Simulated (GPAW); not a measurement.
# AgI: convergence and level of theory in optics, part 2 of 2

How far do the settings move the optical read-outs of AgI? The cell comes from an older database entry, whose edges can differ from later determinations, mostly by under a per cent.

GPAW 26.7.0; DFT, PBE, plane-wave PAW (GPAW data sets), scalar-relativistic, RPA, optical limit.

So far, electronic dielectric constant ε∞, mean over x, y and z (by symmetry where fewer were run): step 4 (dielectric function, RPA) 5.07.

The database entry behind the starting cell differs from later determinations by our own check (about 0.3 % short), so it need not match the best structure at ambient conditions.

### Step 7. Scissors of 2 eV (continued)

The Im ε has structure finer than the step of the table below, so its rows give means over 1 eV, whole bins alone (the curve runs from 0 to 29.9 eV). Peaks (eV: height): base run 1.9: 2.33, 3.3: 3.77, 3.8: 4.83, 4.7: 4.11, 5.5: 7.13, 6.9: 5.75, 7.8: 4.80; scissors of 2 eV 3.9: 2.22, 5.3: 3.77, 5.8: 4.86, 6.7: 4.18, 7.5: 7.05, 9.0: 5.78, 9.9: 4.83.

The runs together. Table of Im ε by photon energy; means over each step:

```tsv
photon energy (eV)	base run	scissors of 2 eV
1	0.302	0.0135
2	1.12	0.0365
3	2.32	0.321
4	3.32	1.13
5	4.12	2.32
6	4.74	3.33
7	4.98	4.14
8	3.93	4.78
9	2.14	5.01
10	1.95	3.99
11	1.48	2.18
12	0.976	1.98
13	0.774	1.51
14	0.721	1.00
15	0.880	0.795
16	0.683	0.737
17	0.668	0.899
18	0.532	0.699
19	0.456	0.688
20	0.445	0.549
21	0.402	0.470
22	0.394	0.461
23	0.356	0.415
24	0.296	0.408
25	0.282	0.370
26	0.281	0.308
27	0.262	0.294
28	0.265	0.293
29	0.256	0.273
```

ε∞ goes from 5.07 to 3.92, the main peak goes from 5.52 to 7.52 eV and the centre of weight of the strongest loss peak goes from 16.4 to 19.0 eV, at about the same cost with the bands' step included (this step alone took 8.2 s, against 8.4 s).

### Step 8. Long-range kernel, α = 0.35 with scissors of 1 eV

A model kernel that shifts strength to the edge, as excitons do.

This step: DFT, PBE, plane-wave PAW (GPAW data sets), scalar-relativistic, linear-response TDDFT with the long-range kernel, α = 0.35, optical limit (GPAW 26.7.0).

The input, df.py:

```python
from gpaw.response.df import DielectricFunction

df = DielectricFunction('full.gpw', frequencies={'type': 'nonlinear', 'domega0': 0.03, 'omega2': 8},
                        ecut=30,
                        eta=0.1,
                        nbands=46,
                        eshift=1,
                        txt='df.txt')
for direction in ['x']:
    df.get_dielectric_function(xc='LR0.35', direction=direction, filename=f'df_{direction}.csv')
```

Command:

```sh
$ OMP_NUM_THREADS=1 python df.py
```

Numbers of over 12 decimals in the logs are rounded to 6 here.

What it wrote:

```text
Using integrator: PointIntegrator
NonLinearFrequencyDescriptor(from 0.000 to 89.957 eV, 531 points)
Nonperiodic BCs:  [False False False]
Using integrator: PointIntegrator
NonLinearFrequencyDescriptor(from 0.000 to 89.957 eV, 531 points)
Nonperiodic BCs:  [False False False]

Calculating chi0 body with:
    Ground state adapter containing:
    Number of spins: 1
    Number of kpoints: 729
    Number of irreducible kpoints: 35
    Number of completely occupied states: 12
    Number of partially occupied states: 12

    Linear response parametrization:
    q_c: [0.0, 0.0, 0.0]
[...]
Calculating chi0 optical extensions with:
    Ground state adapter containing:
    Number of spins: 1
    Number of kpoints: 729
    Number of irreducible kpoints: 35
    Number of completely occupied states: 12
    Number of partially occupied states: 12

    Linear response parametrization:
    Number of frequency points: 531
    Planewave cutoff: 30.0
    Number of bands: 46
    Number of planewaves: 27
    Broadening (eta): 0.1
Integrating chi0 head and wings.

Symmetries of q_c:
    Direct symmetries (Uq -> q): 24
    Indirect symmetries (TUq -> q): 24
In total 48 allowed symmetries.

35 groups of equivalent kpoints. 95.198903% reduction.

Integral kind: spectral function wings
```

It took 8.3 s on 1 thread of Intel Xeon Platinum 8488C (Sapphire Rapids), shared host; peak memory 0.25 GiB.

This step gave:

```
electronic dielectric constant ε∞, mean over x, y and z (by symmetry where fewer were run) : 4.733
main peak of Im epsilon, first axis                                                        : 6.467 eV
centre of weight of the strongest loss peak in the window                                  : 17.50 eV
```

The Im ε has structure finer than the step of the table below, so its rows give means over 1 eV, whole bins alone (the curve runs from 0 to 29.9 eV). Peaks (eV: height): base run 1.9: 2.33, 3.3: 3.77, 3.8: 4.83, 4.7: 4.11, 5.5: 7.13, 6.9: 5.75, 7.8: 4.80; long-range kernel, α = 0.35 with scissors of 1 eV 2.9: 2.94, 4.3: 4.79, 4.8: 6.04, 5.7: 5.12, 6.4: 7.87, 7.7: 5.79.

The runs together. Table of Im ε by photon energy; means over each step:

```tsv
photon energy (eV)	base run	long-range kernel, α = 0.35 with scissors of 1 eV
1	0.302	0.0350
2	1.12	0.403
3	2.32	1.46
4	3.32	3.01
5	4.12	4.03
6	4.74	5.06
7	4.98	4.98
8	3.93	4.99
9	2.14	3.65
10	1.95	1.97
11	1.48	1.84
12	0.976	1.39
13	0.774	0.931
14	0.721	0.751
15	0.880	0.706
16	0.683	0.866
17	0.668	0.669
18	0.532	0.658
19	0.456	0.522
20	0.445	0.454
21	0.402	0.442
22	0.394	0.400
23	0.356	0.393
24	0.296	0.353
25	0.282	0.295
26	0.281	0.282
27	0.262	0.280
28	0.265	0.260
29	0.256	0.264
```

ε∞ goes from 5.07 to 4.73, the main peak goes from 5.52 to 6.47 eV and the centre of weight of the strongest loss peak goes from 16.4 to 17.5 eV, at about the same cost with the bands' step included (this step alone took 8.3 s, against 8.4 s). Kernel and scissors change together here, so their effects are mixed.

### Step 9. Cost and result

Times include the step that made the bands; memory is that of the last step alone.

Times are for 1 thread of Intel Xeon Platinum 8488C (Sapphire Rapids), shared host. The series side by side:

```tsv
no.	run	electronic dielectric constant ε∞, mean over x, y and z (by symmetry where fewer were run)	main peak of Im epsilon, first axis (eV)	time	memory (GiB)
1	dielectric function, RPA	5.066	5.517	52 s	0.25
2	local-field cutoff, 20 eV	5.073	5.511	51 s	0.24
3	fewer bands	4.995	5.519	48 s	0.24
4	scissors of 2 eV	3.920	7.516	52 s	0.25
5	long-range kernel, α = 0.35 with scissors of 1 eV	4.733	6.467	52 s	0.25
```

### Step 10. What came out

| Quantity | Value |
| --- | --- |
| electronic dielectric constant ε∞, mean over x, y and z (by symmetry where fewer were run) (RPA) | 5.07 |
| main peak of Im epsilon, first axis | 5.52 eV |
| centre of weight of the strongest loss peak in the window, first axis | 16.4 eV |

ε∞ moves most in “scissors of 2 eV” (-23 %), “long-range kernel, α = 0.35 with scissors of 1 eV” (-7 %) and “fewer bands” (-1 %). It changes by under 1 % in “local-field cutoff, 20 eV”. On the mesh the gap is 1.34 eV and the least direct gap 1.34 eV. Across the runs of step 9 the electronic dielectric constant ε∞, mean over x, y and z (by symmetry where fewer were run) runs from 3.92 (scissors of 2 eV) to 5.07 (local-field cutoff, 20 eV). In the base spectrum excitons and phonon-assisted transitions are missing; PBE gaps are as a rule too small, which pulls the onset down and ε∞ up. Long-range and bootstrap kernels model the attraction of electron and hole only roughly. Spin-orbit coupling is left out although heavy atoms are present. The sum runs over mesh points, so small or evenly spaced maxima can still be ripples of the mesh. In this version of GPAW the matrix elements of the optical limit are incomplete, which can lower ε − 1 by up to a tenth where first-row anions or d states rule, and shift it by more in d metals. Besides steps told in other documents, this task had 2 runs with a known fault of program or setting; those not told in a step above aren't shown.

[Machine, clock and banner lines and Python warnings are left out of the logs.]

[Logs are printed without paths, hosts, clocks, repeated set-up lines and the standing remarks that a program may print on its own settings, such as how far it seeks lower states.]

[Hosts, paths, dates, database ids (printed as entryN), source tags and the programs' standing remarks are cut or masked in the printed files.]
